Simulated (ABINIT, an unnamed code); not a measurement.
# Excitons of Ca2Si (Fm-3m): kernels and approximations, part 3 of 3

Wanted: excitons and ε₂ of Ca2Si (Fm-3m), with cost.

ABINIT 10.8.3.22 (patched build) and the unnamed code; LDA and many-body steps on it, plane waves. Known limits of the many-body steps: not at the basis limit; mesh may overstate the screening; coarse k mesh; bindings not settled in the k mesh.

So far. Step 13 (Empty states on the mesh, 4×4×4 mesh, 27 bands): On this mesh the gap is 0.603 eV.

### 15. Two recursion steps

Level of this step: Bethe-Salpeter equation on LDA with a scissors shift, plane waves, norm-conserving pseudopotentials (ABINIT).

Input file run.abi:

```
acell 3*1.0 Angstrom
rprim 
  -0.000000000000 3.585232820000 3.585232820000
  3.585232820000 -0.000000000000 3.585232820000
  3.585232820000 3.585232820000 -0.000000000000
ntypat 2
znucl 20 14
natom 3
typat 1 1 2
xred 
  0.750000000000 0.750000000000 0.750000000000
  0.250000000000 0.250000000000 0.250000000000
  0.000000000000 0.000000000000 0.000000000000
pp_dirpath "pseudos"
pseudos "Ca.upf, Si.upf"
ecut 30
ngkpt 2 2 2
nshiftk 1
shiftk 0 0 0
kptopt 1
chksymbreak 0
istwfk *1
occopt 1
irdwfk 1
optdriver 99
bs_calctype 1
mbpt_sciss 0.535 eV
bs_loband 10
nband 15
bs_exchange_term 1
bs_coulomb_term 11
bs_coupling 0
bs_algorithm 2
bs_freq_mesh 0 4 0.05 eV
zcut 0.15 eV
ecuteps 3.6
ecutwfn 15
inclvkb 2
irdscr 1
bs_haydock_niter 2
indata_prefix "in"
outdata_prefix "out"
tmpdata_prefix "tmp"
```

Started as:

```bash
$ abinit run.abi > log
```

Numbers of over 12 decimals in the logs are rounded to 6 here.

The log of the run:

```text
.Version 10.8.3.22 of ABINIT. v10.8.2 released Aug 2026.

 Symmetries : space group Fm -3 m (#225); Bravais cF (face-center cubic)
[... echo of the input left out ...]
== DATASET  1 ==================================================================
-   mpi_nproc: 1, omp_nthreads: -1 (-1 if OMP is not activated)

--- !DatasetInfo
iteration_state: {dtset: 1, }
dimensions: {natom: 3, nkpt: 3, mband: 15, nsppol: 1, nspinor: 1, nspden: 1, mpw: 1759, }
cutoff_energies: {ecut:  15.0, pawecutdg:  -1.0, }
electrons: {nelect:   2.40000000E+01, charge:   0.00000000E+00, occopt:   1.00000000E+00, tsmear:   1.00000000E-02, }

 Exciton: Calculation of dielectric properties by solving the Bethe-Salpeter equation
 in frequency domain and reciprocal space on a transitions basis set.
 Based on a program developed by L. Reining, V. Olevano, F. Sottile,
 S. Albrecht, and G. Onida. Incorporated in ABINIT by M. Giantomassi.

.Using double precision arithmetic ; gwpc =  8

[... cell and pseudopotentials left out ...]
--------------------------------------------------------------------------------

 ==== K-mesh for the wavefunctions ====
 Number of points in the irreducible wedge :     3
[... list of points left out ...]
 Together with 48 symmetry operations and time-reversal symmetry
 yields     8 points in the full Brillouin Zone.

 ==== Q-mesh for the screening function ====
 Number of points in the irreducible wedge :     3
[... list of points left out ...]
 Together with 48 symmetry operations and time-reversal symmetry
 yields     8 points in the full Brillouin Zone.

 vcoul_init : cutoff-mode = AUXILIARY_FUNCTION
 q-points for optical limit:   1
     1)      0.000010    0.000020    0.000030
 setmesh: FFT mesh size selected  =    25x   25x   25
[...]
q = (  1.245104  0.000000  0.000000) [r.l.u.]
 q = (  0.000000  1.245104  0.000000) [r.l.u.]
 q = (  0.000000  0.000000  1.245104) [r.l.u.]
 q = (  0.000000  1.078292  1.078292) [r.l.u.]
 q = (  1.078292  0.000000  1.078292) [r.l.u.]
 q = (  1.078292  1.078292  0.000000) [r.l.u.]
 Number of electrons calculated from density =   23.9930; Expected =   24.0000
 average of density, n =  0.038575
 r_s =    1.8360
 omega_plasma =   18.9456 [eV]

. Writing resonant excitonic Hamiltonian on file out_BSR; file size=   0.00 [Gb].
 Writing KS-RPA macroscopic dielectric function without local fields to file: out_RPA_NLF_MDF
 Writing GW-RPA macroscopic dielectric function without local fields to file: out_GW_NLF_MDF
 WARNING: Haydock algorithm did not converge within   2.00E-02 after 2 iterations.
 WARNING: Haydock algorithm did not converge within   2.00E-02 after 2 iterations.
 WARNING: Haydock algorithm did not converge within   2.00E-02 after 2 iterations.
 WARNING: Haydock algorithm did not converge within   2.00E-02 after 2 iterations.
 WARNING: Haydock algorithm did not converge within   2.00E-02 after 2 iterations.
 WARNING: Haydock algorithm did not converge within   2.00E-02 after 2 iterations.
 Writing EXC Macroscopic dielectric function to file: out_EXC_MDF

 Macroscopic dielectric function:
 omega [eV] <KS_RPA_nlf>  <GW_RPA_nlf>  <BSE>
   0.0000  80.9139   0.0000  47.8927   0.0000  91.4818   0.0000
   0.0500  81.2886   3.3099  47.9632   0.4588  91.2001   9.3779
   0.1000  82.4196   6.9190  48.1763   0.9288  89.6255  20.1956
[...]
0.4000  92.1365  69.7936  52.9548   4.8196  23.7371  15.9465
   0.4500  76.6657  93.4311  54.5110   5.8771  25.2551   7.3813

== END DATASET(S) ==============================================================
================================================================================

 -outvars: echo values of variables after computation  --------
           etotal      0.0000000000E+00
            nband          15
             nkpt           3
          spgroup         225
 [... the other variables as echoed above ...]

 Calculation completed.
```

The run ended normally, though the input holds a fault or crude settings.

The fault put into this input: two recursion steps.

### 16. The runs together

```tsv
run	mesh	transitions	broadening (eV)	direct gap (eV)	lowest state (eV)	binding (eV)	mesh cell's term (eV)	tallest peak (eV)	height
excitons	2×2×2	216	0.15	1.044	1.006	0.038	0.066	1.10	107
triplet (no exchange term)	2×2×2	96	0.15	1.044	0.972	0.072	0.066	-	-
beyond Tamm-Dancoff	2×2×2	96	0.15	1.044	1.010	0.034	0.066	1.10	97.7
RPA with local fields (no direct term)	2×2×2	216	0.15	1.044	-	-	-	1.10	96.8
model screening	2×2×2	216	0.15	1.044	-	-	0.356	0.85	104
denser, shifted k mesh (4×4×4)	4×4×4	1920	0.15	1.143	-	-	0.178	3.05	14.6
denser, shifted k mesh (4×4×4)	4×4×4	1920	0.15	1.143	-	-	0.178	3.05	14.6
```

### 17. Summary of results

```
excitons                               : lowest state 1.006 eV (not settled in the k mesh)
triplet (no exchange term)             : lowest state 0.972 eV (not settled in the k mesh)
beyond Tamm-Dancoff                    : lowest state 1.010 eV (not settled in the k mesh)
RPA with local fields (no direct term) : tallest peak 1.1 eV
model screening                        : tallest peak 0.8 eV
denser, shifted k mesh (4×4×4)         : tallest peak 3.0 eV
denser, shifted k mesh (4×4×4)         : tallest peak 3.0 eV
```

On the 2×2×2 mesh the lowest exciton lies at 1.006 eV, 0.038 eV below the direct gap; one cell of the mesh carries a screened Coulomb term of 0.07 eV, so this binding is not shown settled. That state is dark or weak; the first strong one lies at 1.078 eV. Bindings below are those of the lowest state. Triplet (no exchange term), against «excitons (2×2×2)»: the lowest state moves by −0.034 eV (keys changed: nband, bs_exchange_term and bs_freq_mesh). Triplets are dark. Beyond Tamm-Dancoff, against «excitons (2×2×2)»: the lowest state stays within 0.01 eV (keys changed: nband, bs_coupling and bs_freq_mesh). RPA with local fields (no direct term), against «excitons (2×2×2)»: the tallest peak stays (keys changed: bs_coulomb_term, bs_algorithm, bs_haydock_niter and bs_haydock_tol). Model screening, against «excitons (2×2×2)»: the tallest peak goes from 1.10 eV to 0.85 eV (keys changed: bs_coulomb_term, bs_algorithm, irdscr, mdf_epsinf, irdden, bs_haydock_niter and bs_haydock_tol). Denser, shifted k mesh (4×4×4), against «model screening (2×2×2)»: the tallest peak goes from 0.85 eV to 3.05 eV (keys changed: ngkpt, shiftk, kptopt, nband, ecuteps and the band window). Denser, shifted k mesh (4×4×4), against «denser, shifted k mesh (4×4×4)»: the tallest peak stays. For «beyond Tamm-Dancoff» the program prints the energy to 0.01 eV alone, so further digits and smaller shifts mean nothing. A rigid shift treats all transitions alike. In the G0W0 table the openings from the upper filled bands to the empty bands at the same k run from +0.10 to +1.11 eV (median +1.09), where the shift is +0.54 eV, so peaks stand off by such differences. Lines within a few meV of each other can be one level split by numerical noise, or distinct levels. Screening is static and electronic alone, and only transitions inside the band window count. The 2×2×2 mesh is coarse for this cell, which bears on the long-range parts of exchange and screening.

[Paths, hosts, dates, memory and timing lines, banners, echoed tables and standing remarks are left out of the program output.]

[Logs are printed without paths, hosts, clocks, repeated set-up lines and the standing remarks that a program may print on its own settings, such as how far it seeks lower states.]

[Runs of the session that timed out or met a known fault of the program may be left out.]

[Hosts, paths, dates, database ids (printed as entryN), source tags and the programs' standing remarks are cut or masked in the printed files.]

[G0W0 gaps are taken among the corrected bands and points alone; a level outside them can change the order at an edge.]

[Where the unnamed code stands beside ABINIT at settings called matched, ABINIT's density can come from a denser mesh and the files from another edition; pairs whose starting gaps differed by over 0.03 eV were left out, so agreement reads better than it is.]
